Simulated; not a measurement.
## Magnetic state of EuHfO3 from several starts

A self-consistent run ends on one state, which hangs on the start. Several orders of EuHfO3 are therefore started and their energies compared.

Program: an electronic-structure code. Level of theory: PBEsol with U = 6 eV on Eu f; plane-wave spin-polarised DFT, collinear, default PAW files, self-consistent single point. Results are calculated unless marked as measured.

### Step 1. The structure

The structure is cubic, space group Pm-3m (No. 221). The conventional cell has a = 4.098 Å, b = 4.098 Å, c = 4.098 Å, α = 90.00°, β = 90.00°, γ = 90.00°. Nearest to Eu lie 12 O at 2.90 Å. Nearest to Hf lie 6 O at 2.05 Å. Nearest to O lie 2 Hf at 2.05 Å and 4 Eu at 2.90 Å. Farther neighbours and most contacts between anions are not listed.

Coordinates:

```cif
data_structure
_symmetry_space_group_name_H-M 'P 1'
_symmetry_Int_Tables_number 1
_cell_length_a 4.0977
_cell_length_b 4.0977
_cell_length_c 4.0977
_cell_angle_alpha 90.000
_cell_angle_beta 90.000
_cell_angle_gamma 90.000
_cell_volume 68.80
loop_
_atom_site_label
_atom_site_type_symbol
_atom_site_fract_x
_atom_site_fract_y
_atom_site_fract_z
_atom_site_occupancy
Eu1 Eu 0.50000 0.50000 0.50000 1
Hf2 Hf 0.00000 0.00000 0.00000 1
O3 O 0.50000 0.00000 0.00000 1
O4 O 0.00000 0.50000 0.00000 1
O5 O 0.00000 0.00000 0.50000 1
```

### Step 2. Order 1, typed as ferro +

The first start has every moment pointing the same way.

input.yaml reads:

```yaml
crystal:
  lattice:
    - [4.0976867235, 0.0, 0.0]
    - [0.0, 4.0976867235, 0.0]
    - [0.0, 0.0, 4.0976867235]
  atoms:
    - { symbol: Eu, position: [0.5, 0.5, 0.5], spin: 7.0 }
    - { symbol: Hf, position: [0.0, 0.0, 0.0] }
    - { symbol: O, position: [0.5, 0.0, 0.0] }
    - { symbol: O, position: [0.0, 0.5, 0.0] }
    - { symbol: O, position: [0.0, 0.0, 0.5] }
magnetization:
  spin_polarized: true
kpoints:
  mp_grid: { grid: [8, 8, 8] }
hamiltonian:
  xc: pbesol
  hubbard:
    sites: [{ species: Eu, l: f, u_eff: 6.0 }]
    projectors: ortho-atomic
scf:
  occupations: { method: fermi_dirac, width: 0.05 }
  lower_state_search: "off"
checkpoint:
  write: ground.run
  compress: false
  write_wavefunctions: false
  write_every: 100000
```

Command:

```bash
dft run input.yaml --threads 4 --pin off --max-ram 8192MiB --backend cpu --events-out ev --progress --plain --runs-dir out
```

Numbers of over 12 decimals in the logs are rounded to 6 here.

The program printed:

```text
Engine: dft, x86_64-unknown-linux-gnu
Pseudopotentials: kind: paw
Pseudopotential: Eu, paw, valence charge 17, recommended cutoff 420 eV (normal), Eu.paw
Pseudopotential: Hf, paw, valence charge 26, recommended cutoff 420 eV (normal), Hf.paw
Pseudopotential: O, paw, valence charge 6, recommended cutoff 420 eV (normal), O.paw
Functional definition: PBEsol
  exchange = pbesol_x
  correlation = pbesol_c
Crystal: 5 atoms, lattice volume = 68.804 Å³
Basis set: ecut = 420 eV, 1357 PW (Γ)
Bands: 41, of which v1, the nominal top of the filled ones, is band 31 counted from 1 (30 counted from 0)
Symmetry: 48 space group operations
Space group: Pm-3m (ITA 221), of the structure as read, at distance tolerance 4.1e-5 Å
Magnetic group: BNS 221.92 (UNI 1594), of the structure as read, at distance tolerance 4.1e-5 Å
k-points: 35 of 512
Non-local potential: Eu, projectors of the file, l = 0: 3, l = 1: 2, l = 2: 2, l = 3: 3
Non-local potential: Hf, projectors of the file, l = 0: 3, l = 1: 2, l = 2: 2, l = 3: 3
Non-local potential: O, projectors of the file, l = 0: 2, l = 1: 2, l = 2: 1
PAW form: soft (Blöchl's): semilocal exchange-correlation on the pseudo side does not see the compensation charge
PAW frozen core: Eu, regenerated for the run's functional, and the local potential with it (the file was generated under x = pbe(κ = 0.804, μ = 0.219515), c = pbe(β = 0.066725))
PAW frozen core: Hf, regenerated for the run's functional, and the local potential with it (the file was generated under x = pbe(κ = 0.804, μ = 0.219515), c = pbe(β = 0.066725))
PAW frozen core: O, regenerated for the run's functional, and the local potential with it (the file was generated under x = pbe(κ = 0.804, μ = 0.219515), c = pbe(β = 0.066725))
PAW one-centre angular grid: Eu, 590 points (default); XC on 64 Gauss nodes
PAW one-centre angular grid: Hf, 590 points (default); XC on 64 Gauss nodes
PAW one-centre angular grid: O, 110 points (default); XC on 64 Gauss nodes
Initial density: superposition of atomic densities (chi_scale 0.1, normalization cell, long waves kept (reshape's long-wave potential 0.01 eV rms))
Starting moments: Σ|m| = 7 μB on 1 of 5 sites
Initial wavefunctions: pseudopotential atomic-orbital guess
Functional: x = pbesol(κ = 0.804, μ = 0.123457), c = pbesol(β = 0.046)
SCF iter   1: F=—  HF=-25956.807209 eV  |F-HF|=—  |Δ(HF+E_count)|=         —  Δρ=2.04e-1 (↑1.30e-1 ↓2.04e-1)  dr2=4.17e1  dr2_m=1.39e1  M=5.848 μB ∫|m|=6.003 μB  β_m=0.30  ethr=3.10e-3  ⟨swp⟩=6.0  Hψ=10326  notcnv=0  defer=1
preconditioner: auto → Kerker (q_TF=auto, 2.674 Å⁻¹)  [metal: Δε(μ)=0.005 eV  Ē_g=16.508 eV  σ=0.050 eV  W_gap=0.02  n_scr=26 (ndim 8)  ℏωp=32.0 eV  f_vac=0.000  D(μ)=14.17/eV (n_scr^D=250)]
spin=Collinear: Kerker preconditioning applied to the charge; magnetization (m = ρ↑ − ρ↓) channel mixes plain (no charge-response kernel on spin).
SCF iter   2: F=—  HF=-25955.579255 eV  |F-HF|=—  |Δ(HF+E_count)|=    1.23e0  Δρ=2.22e-1 (↑2.22e-1 ↓1.43e-1)  dr2=7.60e0  dr2_m=2.02e1  M=7.000 μB ∫|m|=7.178 μB  β_m=1.00  ethr=3.10e-3  ⟨swp⟩=3.8  Hψ=6959  notcnv=0  defer=193
preconditioner: auto → Resta (q_TF=auto, 2.674 Å⁻¹)  ε∞=4.6  [insulator: Δε(μ)=1.950 eV  Ē_g=17.935 eV  σ=0.050 eV  W_gap=1.00  n_scr=26 (ndim 8)  ℏωp=33.8 eV  f_vac=0.000  D(μ)=0.00/eV (n_scr^D=0)  ε∞_Penn≈4.6]
spin=Collinear: Resta preconditioning applied to the charge; magnetization (m = ρ↑ − ρ↓) channel mixes plain (no charge-response kernel on spin).
SCF iter   3: F=—  HF=-25949.780728 eV  |F-HF|=—  |Δ(HF+E_count)|=    5.80e0  Δρ=5.15e-2 (↑5.15e-2 ↓2.63e-2)  dr2=3.22e0  dr2_m=4.81e-1  M=7.000 μB ∫|m|=7.102 μB  β_m=1.00  ethr=3.10e-3  ⟨swp⟩=3.7  Hψ=7590  notcnv=0  defer=250
SCF iter   4: F=—  HF=-25950.196366 eV  |F-HF|=—  |Δ(HF+E_count)|=   4.16e-1  Δρ=2.39e-2 (↑2.39e-2 ↓8.40e-3)  dr2=8.67e-1  dr2_m=6.95e-2  M=6.999 μB ∫|m|=7.088 μB  β_m=0.30  ethr=3.10e-3  ⟨swp⟩=3.6  Hψ=6451  notcnv=0  defer=241
SCF iter   5: F=—  HF=-25952.074827 eV  |F-HF|=—  |Δ(HF+E_count)|=    1.88e0  Δρ=5.96e-3 (↑5.28e-3 ↓5.96e-3)  dr2=7.57e-2  dr2_m=3.49e-3  M=7.000 μB ∫|m|=7.106 μB  β_m=1.00  ethr=1.42e-3  ⟨swp⟩=3.5  Hψ=5499  notcnv=0  defer=230
SCF iter   6: F=—  HF=-25952.825037 eV  |F-HF|=—  |Δ(HF+E_count)|=   7.50e-1  Δρ=4.80e-3 (↑4.71e-3 ↓4.80e-3)  dr2=4.00e-2  dr2_m=3.49e-4  M=7.000 μB ∫|m|=7.111 μB  β_m=1.00  ethr=1.24e-4  ⟨swp⟩=3.1  Hψ=6157  notcnv=0  defer=233
SCF iter   7: F=—  HF=-25953.303315 eV  |F-HF|=—  |Δ(HF+E_count)|=   4.78e-1  Δρ=2.44e-3 (↑2.44e-3 ↓1.98e-3)  dr2=1.04e-2  dr2_m=1.97e-4  M=7.000 μB ∫|m|=7.110 μB  β_m=1.00  ethr=6.55e-5  ⟨swp⟩=3.0  Hψ=5472  notcnv=0  defer=235
SCF iter   8: F=—  HF=-25953.503074 eV  |F-HF|=—  |Δ(HF+E_count)|=   2.00e-1  Δρ=9.16e-4 (↑7.89e-4 ↓9.16e-4)  dr2=1.37e-3  dr2_m=9.86e-5  M=7.000 μB ∫|m|=7.106 μB  β_m=1.00  ethr=1.71e-5  ⟨swp⟩=2.5  Hψ=5668  notcnv=0  defer=236
SCF iter   9: F=—  HF=-25953.593537 eV  |F-HF|=—  |Δ(HF+E_count)|=   9.05e-2  Δρ=5.83e-4 (↑4.91e-4 ↓5.83e-4)  dr2=4.08e-4  dr2_m=4.15e-5  M=7.000 μB ∫|m|=7.106 μB  β_m=0.30  ethr=2.25e-6  ⟨swp⟩=2.2  Hψ=5126  notcnv=0  defer=236
Mixer restart at iter 9: flushing history
spin-set hold released at iteration 9 (site moments contracting): the magnetisation degrees of freedom join the quasi-Newton model from the next iteration; the mixer history was flushed
SCF iter  10: F=—  HF=-25953.634061 eV  |F-HF|=—  |Δ(HF+E_count)|=   4.05e-2  Δρ=6.52e-4 (↑4.03e-4 ↓6.52e-4)  dr2=2.51e-4  dr2_m=9.38e-5  M=7.000 μB ∫|m|=7.105 μB  β_m=0.64  ethr=6.69e-7  ⟨swp⟩=2.1  Hψ=4426  notcnv=0  defer=236
SCF iter  11: F=—  HF=-25953.674687 eV  |F-HF|=—  |Δ(HF+E_count)|=   4.06e-2  Δρ=4.68e-4 (↑4.68e-4 ↓3.30e-4)  dr2=2.63e-5  dr2_m=9.35e-5  M=7.000 μB ∫|m|=7.104 μB  β_m=0.82  ethr=4.11e-7  ⟨swp⟩=3.0  Hψ=6227  notcnv=0  defer=236
SCF iter  12: F=—  HF=-25953.674749 eV  |F-HF|=—  |Δ(HF+E_count)|=   6.25e-5  Δρ=8.33e-5 (↑4.06e-5 ↓8.33e-5)  dr2=3.95e-6  dr2_m=1.77e-6  M=7.000 μB ∫|m|=7.104 μB  β_m=0.87  ethr=4.31e-8  ⟨swp⟩=2.1  Hψ=4856  notcnv=0  defer=236
SCF iter  13: F=—  HF=-25953.674755 eV  |F-HF|=—  |Δ(HF+E_count)|=   5.37e-6  Δρ=1.11e-4 (↑1.11e-4 ↓1.09e-5)  dr2=6.63e-6  dr2_m=1.92e-6  M=7.000 μB ∫|m|=7.104 μB  β_m=0.69  ethr=6.48e-9  ⟨swp⟩=2.5  Hψ=4832  notcnv=0  defer=236
SCF iter  14: F=—  HF=-25953.674751 eV  |F-HF|=—  |Δ(HF+E_count)|=   4.01e-6  Δρ=4.41e-5 (↑4.41e-5 ↓6.64e-6)  dr2=1.06e-6  dr2_m=3.12e-7  M=7.000 μB ∫|m|=7.104 μB  β_m=0.84  ethr=6.48e-9  ⟨swp⟩=2.4  Hψ=4726  notcnv=0  defer=236
SCF iter  15: F=—  HF=-25953.674750 eV  |F-HF|=—  |Δ(HF+E_count)|=   6.75e-7  Δρ=9.81e-6 (↑9.81e-6 ↓3.12e-6)  dr2=7.16e-8  dr2_m=1.51e-8  M=7.000 μB ∫|m|=7.104 μB  β_m=0.75  ethr=1.64e-10  ⟨swp⟩=10.5  Hψ=13185  notcnv=0
SCF iter  16: F=-25953.674750 eV  HF=-25953.674750 eV  |F-HF|=2.69e-9  |Δ(HF+E_count)|=   5.49e-8  Δρ=1.81e-6 (↑1.81e-6 ↓1.04e-6)  dr2=3.03e-9  dr2_m=6.85e-10  M=7.000 μB ∫|m|=7.104 μB  ethr=1.17e-10  ⟨swp⟩=3.5  Hψ=7152  notcnv=0
SCF 1 converged in 16 iterations: F = -25953.674750 eV  dr2 = 3.03e-9
  greatest PAW one-centre occupation: 1.000 electrons in one spin orbital (limit 2), on the Eu atom at site 0 (counted from 0), in its partial waves of l = 0
SCF converged after 16 iterations
Magnetization: 7.0000 μB (34.0000 up, 27.0000 down)
Absolute magnetization: 7.1042 μB (∫|ρ↑−ρ↓|, with the PAW one-centre terms)
Spin contamination: 0.0066 ħ² per cell (⟨S²⟩ above its minimum at these occupations)
Per-site moments (μB) at R_I (Å): [(6.882838, 1.195220), (0.00235102, 0.845148), (-0.017149, 0.845148), (-0.017149, 0.845148), (-0.017149, 0.845148)]
Free energy (F): -25953.674750 eV
Harris-Foulkes:  -25953.674750 eV  (|F-HF|=2.69e-9)
Internal energy: -25953.674750 eV  (E = F + TS)
E sigma→0 (E₀):  -25953.674750 eV
Fermi energy:    14.684900 eV
--- Per-component energies (eV) ---
  E_band       = 35.334941
  E_kinetic    = 1296.042353
  E_local      = -8628.755864  (includes V_loc(G=0)·N_el)
  E_nonlocal   = -602.686455
  E_hartree    = 3830.888334
  E_xc         = -691.796119
  E_vxc        = -748.367138  (∫ρ·V_xc dr)
  E_hubbard    = 0.114008  (on-site DFT+U / exact-exchange correction)
  E_vhub       = -20.737849  (the Hubbard potential's part of the band-sum identity)
  E_paw        = -13559.415360  (= ΣΔE_a)
  E_vpaw       = 1078.055354  (= ΣTr[D̂ρ^β])
  E_aug_tail   = 0.007402  (compensation charges beyond the density's cutoff)
  E_ewald      = -7600.016836
  E_core_change = 1.943786  (= ΣΔE_core)
  E_smearing   = -0.000000  (= −TS)
  E_closure    = 0.000000  (closes the sum)
  Σ components = -25953.674750   (vs F -25953.674750, Δ=0.00e0)
Occupation matrices written to <dir>
```

Elapsed: 3.6 s, on 4 threads of Intel Xeon 6975P-C (Granite Rapids), shared host; peak memory 0.59 GiB.

The column dr2 measures how far the density is from self-consistency, as an energy; F and HF (Harris–Foulkes) agree once it is small.

Site moment by atom:

```
atom  site moment (μB)
 Eu1              6.88
 Hf2              0.00
  O3             -0.02
  O4             -0.02
  O5             -0.02
```

The run ends ferromagnetic, with moments up to 6.88 μB.

### Step 3. Run 2 (antiferro q=(1/2,1/2,1/2) +−)

Wavevectors q are in fractions of the reciprocal vectors of the first cell as typed.

Now an order with opposed moments, at the same cutoff and smearing.

This order needs a doubled cell of 10 atoms.

input.yaml, the sections that differ from step 2:

```yaml
crystal:
  lattice:
    - [8.195373447, 0.0, 0.0]
    - [4.0976867235, 4.0976867235, 0.0]
    - [4.0976867235, 0.0, 4.0976867235]
  atoms:
    - { symbol: Eu, position: [0.75, 0.5, 0.5], spin: 7.0 }
    - { symbol: Eu, position: [0.25, 0.5, 0.5], spin: -7.0 }
    - { symbol: Hf, position: [0.0, 0.0, 0.0] }
    - { symbol: Hf, position: [0.5, 0.0, 0.0] }
    - { symbol: O, position: [0.25, 0.0, 0.0] }
    - { symbol: O, position: [0.75, 0.0, 0.0] }
    - { symbol: O, position: [0.75, 0.5, 0.0] }
    - { symbol: O, position: [0.25, 0.5, 0.0] }
    - { symbol: O, position: [0.75, 0.0, 0.5] }
    - { symbol: O, position: [0.25, 0.0, 0.5] }
kpoints:
  mp_grid: { grid: [4, 8, 8] }
# magnetization, hamiltonian, scf, checkpoint: as in step 2
```

The program printed:

```text
[...]
Crystal: 10 atoms, lattice volume = 137.609 Å³
Basis set: ecut = 420 eV, 2733 PW (Γ)
Bands: 82, of which v1, the nominal top of the filled ones, is band 61 counted from 1 (60 counted from 0)
Symmetry: 48 space group operations
[...]
k-points: 19 of 256
[...]
Starting moments: Σ|m| = 14 μB on 2 of 10 sites
Starting magnetic order: antiferromagnet; a translation exchanges its spin sublattices: spin-degenerate at every k-point
[...]
SCF iter   1: F=—  HF=-51913.715691 eV  |F-HF|=—  |Δ(HF+E_count)|=         —  Δρ=1.71e-1 (↑1.71e-1 ↓1.71e-1)  dr2=8.38e1  dr2_m=2.77e1  M=0.000 μB ∫|m|=11.724 μB  β_m=0.30  ethr=3.10e-3  ⟨swp⟩=5.9  Hψ=5464  notcnv=0  defer=101
[...]
SCF iter  16: F=-51907.347039 eV  HF=-51907.347039 eV  |F-HF|=3.92e-9  |Δ(HF+E_count)|=   6.35e-8  Δρ=1.36e-6 (↑1.36e-6 ↓1.36e-6)  dr2=5.63e-9  dr2_m=1.08e-9  M=0.000 μB ∫|m|=14.117 μB  ethr=8.20e-11  ⟨swp⟩=14.2  Hψ=8007  notcnv=0
SCF 1 converged in 16 iterations: F = -51907.347039 eV  dr2 = 5.63e-9
[...]
SCF converged after 16 iterations
Magnetization: 0.0000 μB (61.0000 up, 61.0000 down)
Absolute magnetization: 14.1218 μB (∫|ρ↑−ρ↓|, with the PAW one-centre terms)
[...]
Per-site moments (μB) at R_I (Å): [(6.880960, 1.195220), (-6.880960, 1.195220), (-2.2357969470572484e-16, 0.845148), (2.235796947057246e-16, 0.845148), (2.662978410475371e-16, 0.845148), (-3.238392961321632e-16, 0.845148), (-1.1395441847202396e-16, 0.845148), (1.1395441847202396e-16, 0.845148), (-1.3321921774434332e-16, 0.845148), (1.3321921774434332e-16, 0.845148)]
Free energy (F): -51907.347039 eV
[...]
Internal energy: -51907.347039 eV  (E = F + TS)
E sigma→0 (E₀):  -51907.347039 eV
Fermi energy:    14.705914 eV
[...]
Occupation matrices written to <dir>
```

Wall time 4 s (4 threads); peak memory 0.93 GiB.

Site moment by atom:

```
atom  site moment (μB)
 Eu1              6.88
 Eu2             -6.88
 Hf3              0.00
 Hf4              0.00
  O5              0.00
  O6              0.00
  O7              0.00
  O8              0.00
  O9              0.00
 O10              0.00
```

The run ends antiferromagnetic, with moments up to 6.88 μB, 0.246 meV an atom above the first run in free energy.

(Continued in part 2 of 2.)

[Logs and program files are shortened in this print: banners, set-up blocks, solver, clock and traceback lines can be left out without a mark of their own.]

[Logs are printed without paths, hosts, clocks, repeated set-up lines and the standing remarks that a program may print on its own settings, such as how far it seeks lower states.]

[Hosts, paths, dates, database ids (printed as entryN), source tags and the programs' standing remarks are cut or masked in the printed files.]

[Where a cell is said to come from a database of computed structures, the database is the Materials Project.]
